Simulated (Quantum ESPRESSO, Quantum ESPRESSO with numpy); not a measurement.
# Rb2Te: deformation potentials from strained cells

Aim: how do the band edges of Rb2Te move and split under small strains? The cell was relaxed beforehand at this level; its volume lies 10.2 % under that of the starting entry.

Method: DFT LDA, scalar-relativistic, plane waves, GBRV ultrasoft pseudopotentials, in Quantum ESPRESSO 7.5.

Most raw output is cut from this account.

## 1. Set-up

It takes space group Fm-3m (No. 225, cubic). Conventional cell: a = 8.261 Å, b = 8.261 Å, c = 8.261 Å, α = 90.00°, β = 90.00°, γ = 90.00°. Rb has 4 Te at 3.58 Å nearest. Nearest to Te lie 8 Rb at 3.58 Å. Farther neighbours and most contacts between anions are not listed.

## 2. Ground state

The self-consistent density of the unstrained cell, on which its band runs build.

The input, scf.in:

```
 &control
    calculation='scf',
    prefix='x',
    outdir='./tmp',
    pseudo_dir='./pseudo',
    tprnfor=.true.,
    tstress=.true.,
 /
 &system
    ibrav=0,
    nat=3,
    ntyp=2,
    ecutwfc=40.0,
    ecutrho=240.0,
    occupations='fixed',
    nbnd=14,
 /
 &electrons
    conv_thr=1.0d-12,
    mixing_beta=0.7,
    electron_maxstep=100,
 /
ATOMIC_SPECIES
 Rb     85.4678  Rb.upf
 Te    127.6000  Te.upf
CELL_PARAMETERS angstrom
     0.000000000    4.130512711    4.130512711
     4.130512711    0.000000000    4.130512711
     4.130512711    4.130512711    0.000000000
ATOMIC_POSITIONS crystal
 Rb     0.250000000   0.250000000   0.250000000
 Rb     0.750000000   0.750000000   0.750000000
 Te     0.000000000   0.000000000   0.000000000
K_POINTS automatic
 6 6 6 0 0 0
```

Command:

```sh
$ OMP_NUM_THREADS=1 mpirun -n 4 pw.x -nk 4 -in scf.in > scf.out
```

Wall time 7.6 s (4 MPI ranks of Arm Neoverse V2, shared host); peak memory 0.15 GiB; 30 s of CPU time.

This step gave:

```yaml
free_energy: -1813.5293 eV
energy_per_atom: -604.5098 eV
volume_per_atom: 46.98 Å³
pressure: 0 GPa
gap_on_the_ground_state_mesh: 1.808 eV
```

At this level the gap is 1.81 eV on the k-mesh of the self-consistent run, which can miss the band edges.

## 3. Curvature at the band edges

Central differences along 13 directions give the curvature at each extremum. Two step lengths are used, which the caption names.

The input, bands.in:

```
 &control
  verbosity = 'high'
    calculation='bands',
    prefix='x',
    outdir='./tmp',
    pseudo_dir='./pseudo',
 /
 &system
  nbnd = 21
    ibrav=0,
    nat=3,
    ntyp=2,
    ecutwfc=40.0,
    ecutrho=240.0,
    occupations='fixed',
 /
 &electrons
  diago_full_acc = .true.
  diago_thr_init = 1.0d-9
    conv_thr=1.0d-12,
    mixing_beta=0.7,
    electron_maxstep=100,
 /
ATOMIC_SPECIES
 Rb     85.4678  Rb.upf
 Te    127.6000  Te.upf
CELL_PARAMETERS angstrom
     0.000000000    4.130512711    4.130512711
     4.130512711    0.000000000    4.130512711
     4.130512711    4.130512711    0.000000000
ATOMIC_POSITIONS crystal
 Rb     0.250000000   0.250000000   0.250000000
 Rb     0.750000000   0.750000000   0.750000000
 Te     0.000000000   0.000000000   0.000000000
K_POINTS crystal
 159
   0.000000000  0.000000000  0.000000000 1
   0.000000000  0.005259132  0.005259132 1
   0.005259132  0.000000000  0.005259132 1
   0.005259132  0.005259132  0.000000000 1
   0.003718768  0.003718768  0.007437536 1
  -0.003718768  0.003718768  0.000000000 1
   0.003718768  0.007437536  0.003718768 1
  -0.003718768  0.000000000  0.003718768 1
      [... 151 more points cut here ...]
```

Command:

```sh
$ OMP_NUM_THREADS=1 mpirun -n 4 pw.x -nk 4 -in bands.in > bands.out
```

Elapsed: 37 s, on 4 MPI ranks; peak memory 0.1 GiB.

Numbers from this step:

```
gap                             : 1.808 eV
least direct gap at the extrema : 2.128 eV
```

Principal masses from central differences at 0.008 and 0.03 1/Å; none where several bands meet, where no mass tensor could be fitted or where the gap at the point is too small for a parabola; 0.04 and 0.08 1/Å away from Γ, extrapolated to zero step, since the plane-wave count jumps with k. Band extrema:

```csv
band,point,k1,k2,k3,valleys in the zone,degeneracy,E - E_VBM (eV),direct gap there (eV),m1 (m_e),m2 (m_e),m3 (m_e),DOS mass of one valley (m_e),conductivity mass (m_e),non-parabolicity (1/eV)
conduction,Γ,0,0,0,1,1,1.808,2.128,0.277,0.277,0.277,0.277,0.277,-
conduction,X,0,-0.5,-0.5,3,1,2.792,2.792,0.621,1.54,1.54,1.14,1.03,-
valence,X,0,-0.5,-0.5,3,2,0,2.792,-,-,-,-,-,-
```

The refined gap is 1.808 eV, within a few meV of the value on the ground-state mesh. Spin–orbit coupling is left out, and with these heavy atoms it can move the edges and change the masses.

## 4. Ground state of the strained cell: uniform, +1 %

Uniform scaling of the cell gives the volume potentials and the stiffness against it.

The cell differs from the one that the last finished run ended in (a 5.841 → 5.900 Å, b 5.841 → 5.900 Å, c 5.841 → 5.900 Å).

scf.in: that of step 2 with these lines changed.

```diff
@@ -18,3 +18,3 @@
  &electrons
-    conv_thr=1.0d-12,
+    conv_thr=1.0d-10,
     mixing_beta=0.7,
@@ -26,5 +26,5 @@
 CELL_PARAMETERS angstrom
-     0.000000000    4.130512711    4.130512711
-     4.130512711    0.000000000    4.130512711
-     4.130512711    4.130512711    0.000000000
+     0.000000000    4.171817838    4.171817838
+     4.171817838    0.000000000    4.171817838
+     4.171817838    4.171817838    0.000000000
 ATOMIC_POSITIONS crystal
@@ -34,2 +34,2 @@
 K_POINTS automatic
- 6 6 6 0 0 0
+ 4 4 4 0 0 0
```

Command:

```sh
$ OMP_NUM_THREADS=1 mpirun -n 4 pw.x -nk 4 -in scf.in > scf.out
```

Wall time 4.7 s (4 MPI ranks); peak memory 0.16 GiB.

The run ends at a pressure of -0.42 GPa.

## 5. Strained cell: uniform, +1 %

The levels at the band extrema in this cell.

The input, bands.in:

```
 &control
  verbosity = 'high'
    calculation='bands',
    prefix='x',
    outdir='./tmp',
    pseudo_dir='./pseudo',
 /
 &system
  nbnd = 19
    ibrav=0,
    nat=3,
    ntyp=2,
    ecutwfc=40.0,
    ecutrho=240.0,
    occupations='fixed',
 /
 &electrons
  diago_full_acc = .true.
  diago_thr_init = 1.0d-9
    conv_thr=1.0d-10,
    mixing_beta=0.7,
    electron_maxstep=100,
 /
ATOMIC_SPECIES
 Rb     85.4678  Rb.upf
 Te    127.6000  Te.upf
CELL_PARAMETERS angstrom
     0.000000000    4.171817838    4.171817838
     4.171817838    0.000000000    4.171817838
     4.171817838    4.171817838    0.000000000
ATOMIC_POSITIONS crystal
 Rb     0.250000000   0.250000000   0.250000000
 Rb     0.750000000   0.750000000   0.750000000
 Te     0.000000000   0.000000000   0.000000000
K_POINTS crystal
 4
   0.000000000  0.000000000  0.000000000 1
   0.000000000  0.500000000  0.500000000 1
   0.500000000  0.000000000  0.500000000 1
   0.500000000  0.500000000  0.000000000 1
```

Command:

```sh
$ OMP_NUM_THREADS=1 mpirun -n 4 pw.x -nk 4 -in bands.in > bands.out
```

The job ended after 2.1 s (4 MPI ranks; peak memory 0.16 GiB).

From the highest filled level of the list; bands 1 to 12 are filled. Levels at the listed points:

```csv
k1,k2,k3,band 10 (eV),band 11 (eV),band 12 (eV),band 13 (eV),band 14 (eV),band 15 (eV)
0,0,0,-0.2844,-0.2844,-0.2844,1.763,4.209,4.209
0,0.5,0.5,-0.8991,0,0,2.808,3.836,5.257
0.5,0,0.5,-0.8991,0,0,2.808,3.836,5.257
0.5,0.5,0,-0.8991,0,0,2.808,3.836,5.257
```

## 6. Ground state of the strained cell: uniform, -1 %

The same strain reversed: the difference of the two runs gives the linear term.

The cell differs from the one that the last finished run ended in (a 5.900 → 5.783 Å, b 5.900 → 5.783 Å, c 5.900 → 5.783 Å).

scf.in: that of step 4 with these lines changed.

```diff
@@ -26,5 +26,5 @@
 CELL_PARAMETERS angstrom
-     0.000000000    4.171817838    4.171817838
-     4.171817838    0.000000000    4.171817838
-     4.171817838    4.171817838    0.000000000
+     0.000000000    4.089207584    4.089207584
+     4.089207584    0.000000000    4.089207584
+     4.089207584    4.089207584    0.000000000
 ATOMIC_POSITIONS crystal
```

Command:

```sh
$ OMP_NUM_THREADS=1 mpirun -n 4 pw.x -nk 4 -in scf.in > scf.out
```

Run time: 4.7 s. Hardware: 4 MPI ranks; peak memory 0.16 GiB.

The run ends at a pressure of 0.49 GPa.

## 7. Strained cell: uniform, -1 %

bands.in: that of step 5 with these lines changed.

```diff
@@ -27,5 +27,5 @@
 CELL_PARAMETERS angstrom
-     0.000000000    4.171817838    4.171817838
-     4.171817838    0.000000000    4.171817838
-     4.171817838    4.171817838    0.000000000
+     0.000000000    4.089207584    4.089207584
+     4.089207584    0.000000000    4.089207584
+     4.089207584    4.089207584    0.000000000
 ATOMIC_POSITIONS crystal
```

Command:

```sh
$ OMP_NUM_THREADS=1 mpirun -n 4 pw.x -nk 4 -in bands.in > bands.out
```

The job ended after 2 s (4 MPI ranks; peak memory 0.16 GiB).

From the highest filled level of the list; bands 1 to 12 are filled. Levels at the listed points:

```csv
k1,k2,k3,band 10 (eV),band 11 (eV),band 12 (eV),band 13 (eV),band 14 (eV),band 15 (eV)
0,0,0,-0.36,-0.36,-0.36,1.852,4.171,4.171
0,0.5,0.5,-0.9868,0,0,2.772,3.892,5.272
0.5,0,0.5,-0.9868,0,0,2.772,3.892,5.272
0.5,0.5,0,-0.9868,0,0,2.772,3.892,5.272
```

## 8. Ground state of the strained cell: along z, +1 %

A stretch along z lowers the symmetry: it can split degenerate edges and shift valleys on the z axis against those on x and y.

The cell differs from the one that the last finished run ended in (a 5.783 → 5.871 Å, b 5.783 → 5.871 Å, c 5.783 → 5.841 Å, γ 60.0 → 59.7°).

scf.in: that of step 6 with these lines changed.

```diff
@@ -26,5 +26,5 @@
 CELL_PARAMETERS angstrom
-     0.000000000    4.089207584    4.089207584
-     4.089207584    0.000000000    4.089207584
-     4.089207584    4.089207584    0.000000000
+     0.000000000    4.130512711    4.171817838
+     4.130512711    0.000000000    4.171817838
+     4.130512711    4.130512711    0.000000000
 ATOMIC_POSITIONS crystal
```

Command:

```sh
$ OMP_NUM_THREADS=1 mpirun -n 4 pw.x -nk 4 -in scf.in > scf.out
```

Wall time 6.4 s (4 MPI ranks); peak memory 0.16 GiB; 25 s of CPU time.

The run ends at a pressure of -0.15 GPa.

## 9. Strained cell: along z, +1 %

bands.in: that of step 7 with these lines changed.

```diff
@@ -27,5 +27,5 @@
 CELL_PARAMETERS angstrom
-     0.000000000    4.089207584    4.089207584
-     4.089207584    0.000000000    4.089207584
-     4.089207584    4.089207584    0.000000000
+     0.000000000    4.130512711    4.171817838
+     4.130512711    0.000000000    4.171817838
+     4.130512711    4.130512711    0.000000000
 ATOMIC_POSITIONS crystal
```

Command:

```sh
$ OMP_NUM_THREADS=1 mpirun -n 4 pw.x -nk 4 -in bands.in > bands.out
```

The job ended after 2.1 s (4 MPI ranks; peak memory 0.16 GiB).

From the highest filled level of the list; bands 1 to 12 are filled. Levels at the listed points:

```csv
k1,k2,k3,band 10 (eV),band 11 (eV),band 12 (eV),band 13 (eV),band 14 (eV),band 15 (eV)
0,0,0,-0.3221,-0.3123,-0.3123,1.785,4.173,4.208
0,0.5,0.5,-0.9297,-0.0152,-0.008,2.796,3.837,5.262
0.5,0,0.5,-0.9297,-0.0152,-0.008,2.796,3.837,5.262
0.5,0.5,0,-0.945,0,0,2.777,3.868,5.24
```

## 10. Ground state of the strained cell: along z, -1 %

The opposite sign, so that central differences cancel the even orders.

The cell differs from the one that the last finished run ended in (a 5.871 → 5.812 Å, b 5.871 → 5.812 Å, α 60.2 → 59.8°, β 60.2 → 59.8°, γ 59.7 → 60.3°).

scf.in: that of step 8 with these lines changed.

```diff
@@ -26,4 +26,4 @@
 CELL_PARAMETERS angstrom
-     0.000000000    4.130512711    4.171817838
-     4.130512711    0.000000000    4.171817838
+     0.000000000    4.130512711    4.089207584
+     4.130512711    0.000000000    4.089207584
      4.130512711    4.130512711    0.000000000
```

Command:

```sh
$ OMP_NUM_THREADS=1 mpirun -n 4 pw.x -nk 4 -in scf.in > scf.out
```

Wall time 6.6 s (4 MPI ranks); peak memory 0.16 GiB.

The run ends at a pressure of 0.15 GPa.

## 11. Strained cell: along z, -1 %

bands.in: that of step 9 with these lines changed.

```diff
@@ -27,4 +27,4 @@
 CELL_PARAMETERS angstrom
-     0.000000000    4.130512711    4.171817838
-     4.130512711    0.000000000    4.171817838
+     0.000000000    4.130512711    4.089207584
+     4.130512711    0.000000000    4.089207584
      4.130512711    4.130512711    0.000000000
```

Command:

```sh
$ OMP_NUM_THREADS=1 mpirun -n 4 pw.x -nk 4 -in bands.in > bands.out
```

The job ended after 2 s (4 MPI ranks; peak memory 0.16 GiB; 7.6 s of CPU time).

From the highest filled level of the list; bands 1 to 12 are filled. Levels at the listed points:

```csv
k1,k2,k3,band 10 (eV),band 11 (eV),band 12 (eV),band 13 (eV),band 14 (eV),band 15 (eV)
0,0,0,-0.3437,-0.3437,-0.3342,1.815,4.16,4.197
0,0.5,0.5,-0.9689,-0.0074,0,2.772,3.877,5.252
0.5,0,0.5,-0.9689,-0.0074,0,2.772,3.877,5.252
0.5,0.5,0,-0.9536,-0.0151,-0.0151,2.792,3.846,5.277
```

## 12. Ground state of the strained cell: shear along [111], +1 %

A shear along [111] gives the trigonal potential and C44. The ions follow it, since the sublattices can shift against each other.

The cell differs from the one that the last finished run ended in (a 5.812 → 5.900 Å, b 5.812 → 5.900 Å, c 5.841 → 5.900 Å, α 59.8 → 58.7°, β 59.8 → 58.7°, γ 60.3 → 58.7°).

The input, relax.in:

```
 &control
    calculation='relax',
    prefix='x',
    outdir='./tmp',
    pseudo_dir='./pseudo',
    tprnfor=.true.,
    tstress=.true.,
    forc_conv_thr=1.5d-04,
    etot_conv_thr=1.0d-06,
    nstep=40,
 /
 &system
    ibrav=0,
    nat=3,
    ntyp=2,
    ecutwfc=40.0,
    ecutrho=240.0,
    occupations='fixed',
    nbnd=14,
 /
 &electrons
    conv_thr=1.0d-10,
    mixing_beta=0.7,
    electron_maxstep=100,
 /
 &ions
 /
ATOMIC_SPECIES
 Rb     85.4678  Rb.upf
 Te    127.6000  Te.upf
CELL_PARAMETERS angstrom
     0.082610254    4.171817838    4.171817838
     4.171817838    0.082610254    4.171817838
     4.171817838    4.171817838    0.082610254
ATOMIC_POSITIONS crystal
 Rb     0.250000000   0.250000000   0.250000000
 Rb     0.750000000   0.750000000   0.750000000
 Te     0.000000000   0.000000000   0.000000000
K_POINTS automatic
 4 4 4 0 0 0
```

Command:

```sh
$ OMP_NUM_THREADS=1 mpirun -n 4 pw.x -nk 4 -in relax.in > relax.out
```

Wall time 38 s (4 MPI ranks); peak memory 0.16 GiB.

The relaxation ends 0.7 meV an atom lower, with a largest force of 4.1e-5 eV/Å.

## 13. Strained cell: shear along [111], +1 %

bands.in: that of step 11 with these lines changed.

```diff
@@ -23,3 +23,3 @@
  /
-ATOMIC_SPECIES
+ ATOMIC_SPECIES
  Rb     85.4678  Rb.upf
@@ -27,8 +27,8 @@
 CELL_PARAMETERS angstrom
-     0.000000000    4.130512711    4.089207584
-     4.130512711    0.000000000    4.089207584
-     4.130512711    4.130512711    0.000000000
+     0.082610254    4.171817838    4.171817838
+     4.171817838    0.082610254    4.171817838
+     4.171817838    4.171817838    0.082610254
 ATOMIC_POSITIONS crystal
- Rb     0.250000000   0.250000000   0.250000000
- Rb     0.750000000   0.750000000   0.750000000
+ Rb     0.247655445   0.247655445   0.247655445
+ Rb     0.752344555   0.752344555   0.752344555
  Te     0.000000000   0.000000000   0.000000000
```

Command:

```sh
$ OMP_NUM_THREADS=1 mpirun -n 4 pw.x -nk 4 -in bands.in > bands.out
```

Elapsed: 2.2 s, on 4 MPI ranks; peak memory 0.16 GiB; 8.6 s of CPU time.

From the highest filled level of the list; bands 1 to 12 are filled. Levels at the listed points:

```csv
k1,k2,k3,band 10 (eV),band 11 (eV),band 12 (eV),band 13 (eV),band 14 (eV),band 15 (eV)
0,0,0,-0.3705,-0.3153,-0.3153,1.791,4.181,4.181
0,0.5,0.5,-0.956,-0.0304,0,2.776,3.849,5.252
0.5,0,0.5,-0.956,-0.0304,0,2.776,3.849,5.252
0.5,0.5,0,-0.956,-0.0304,0,2.776,3.849,5.252
```

## 14. Ground state of the strained cell: shear along [111], -1 %

The cell differs from the one that the last finished run ended in (a 5.900 → 5.784 Å, b 5.900 → 5.784 Å, c 5.900 → 5.784 Å, α 58.7 → 61.3°, β 58.7 → 61.3°, γ 58.7 → 61.3°).

relax.in: that of step 12 with these lines changed.

```diff
@@ -31,5 +31,5 @@
 CELL_PARAMETERS angstrom
-     0.082610254    4.171817838    4.171817838
-     4.171817838    0.082610254    4.171817838
-     4.171817838    4.171817838    0.082610254
+    -0.082610254    4.089207584    4.089207584
+     4.089207584   -0.082610254    4.089207584
+     4.089207584    4.089207584   -0.082610254
 ATOMIC_POSITIONS crystal
```

Command:

```sh
$ OMP_NUM_THREADS=1 mpirun -n 4 pw.x -nk 4 -in relax.in > relax.out
```

It took 37 s on 4 MPI ranks; peak memory 0.16 GiB.

The relaxation ends 0.9 meV an atom lower, with a largest force of 9.0e-5 eV/Å.

## 15. Strained cell: shear along [111], -1 %

bands.in: that of step 13 with these lines changed.

```diff
@@ -27,8 +27,8 @@
 CELL_PARAMETERS angstrom
-     0.082610254    4.171817838    4.171817838
-     4.171817838    0.082610254    4.171817838
-     4.171817838    4.171817838    0.082610254
+    -0.082610254    4.089207584    4.089207584
+     4.089207584   -0.082610254    4.089207584
+     4.089207584    4.089207584   -0.082610254
 ATOMIC_POSITIONS crystal
- Rb     0.247655445   0.247655445   0.247655445
- Rb     0.752344555   0.752344555   0.752344555
+ Rb     0.252745345   0.252745345   0.252745345
+ Rb     0.747254655   0.747254655   0.747254655
  Te     0.000000000   0.000000000   0.000000000
```

Command:

```sh
$ OMP_NUM_THREADS=1 mpirun -n 4 pw.x -nk 4 -in bands.in > bands.out
```

Elapsed: 2.4 s, on 4 MPI ranks; peak memory 0.16 GiB.

From the highest filled level of the list; bands 1 to 12 are filled. Levels at the listed points:

```csv
k1,k2,k3,band 10 (eV),band 11 (eV),band 12 (eV),band 13 (eV),band 14 (eV),band 15 (eV)
0,0,0,-0.3522,-0.3522,-0.2976,1.79,4.181,4.181
0,0.5,0.5,-0.9563,-0.0315,0,2.776,3.849,5.251
0.5,0,0.5,-0.9563,-0.0315,0,2.776,3.849,5.251
0.5,0.5,0,-0.9563,-0.0315,0,2.776,3.849,5.251
```

## 16. Deformation potentials

Levels of different cells share no zero. Differences between bands need none; single edges are taken against the potential at the nuclei and a deep semicore band.

This step: DFT LDA, scalar-relativistic, plane waves, GBRV ultrasoft pseudopotentials (Quantum ESPRESSO with numpy post-processing).

This step gave:

```
bulk modulus                            : 15.2 GPa
conduction volume potential             : -0.288 eV, from the deepest semicore band
valence volume potential                : 1.187 eV, from the deepest semicore band
C11                                     : 23.4 GPa
C12                                     : 11 GPa
C44                                     : 5.6 GPa
effective acoustic potentials           : 0.29 eV, electrons, as the scattering model takes them: the volume part, with a shear part where a uniaxial potential or b and d were obtained; below cubic symmetry the r.m.s. over the strain directions that were run, each counted once
volume deformation potential of the gap : -1.475 eV, dE_gap/dlnV
pressure coefficient of the gap         : 97 meV/GPa
```

Central differences at +-0.01; hydro per unit volume strain; trig: xy = yz = xz; mean over a degenerate set; potential at the nuclei: smooth potential under a Gaussian of 0.2 Å, mean over atoms; neither reference gives absolute potentials. Deformation, by row:

```csv
strain,band,point,kx (Å⁻¹),ky (Å⁻¹),kz (Å⁻¹),"dE/d(strain), from the electrostatic potential at the nuclei (eV)",the same from the deepest semicore band (eV),lowest branch less the mean (eV),highest branch less the mean (eV)
hydro,conduction,Γ,0,0,0,-0.339,-0.288,-,-
hydro,valence,X,-0.761,0,0,1.136,1.187,0,0
zz,conduction,Γ,0,0,0,-0.339,-0.289,-,-
zz,valence,X,-0.761,0,0,0.754,0.805,-0.366,0.366
zz,valence,X,0,0,-0.761,1.904,1.954,0,0
trig,conduction,Γ,0,0,0,-0.01,-0.014,-,-
trig,valence,X,-0.761,0,0,-0.004,-0.008,-1.548,1.548
```

One per cent more volume, by uniform scaling, moves the gap of 1.81 eV by -15 meV.

## 17. Summary of results

| Property | Result |
| --- | --- |
| bulk modulus | 15.2 GPa |
| conduction volume potential | -0.288 eV, from the deepest semicore band |
| valence volume potential | 1.187 eV, from the deepest semicore band |
| C11 | 23.4 GPa |
| C12 | 11 GPa |
| C44 | 5.6 GPa |
| effective acoustic potentials | 0.29 eV, electrons, as the scattering model takes them: the volume part, with a shear part where a uniaxial potential or b and d were obtained; below cubic symmetry the r.m.s. over the strain directions that were run, each counted once |
| volume deformation potential of the gap | -1.475 eV, dE_gap/dlnV |
| pressure coefficient of the gap | 97 meV/GPa |

In words: The gap changes by -1.48 eV per unit of uniform volume strain, and by 97 meV per GPa of hydrostatic pressure. Uniform shrinking of the cell opens the gap. Differences between bands need no reference. Shifts of a single edge depend on the reference, and neither one used here is absolute. Spin–orbit coupling is left out, which can shift and split bands of the heavier elements.

[Launcher and loader lines and one remark on files are left out of these logs.]

[Logs are printed without paths, hosts, clocks, repeated set-up lines and the standing remarks that a program may print on its own settings, such as how far it seeks lower states.]

[Hosts, paths, dates, database ids (printed as entryN), source tags and the programs' standing remarks are cut or masked in the printed files.]
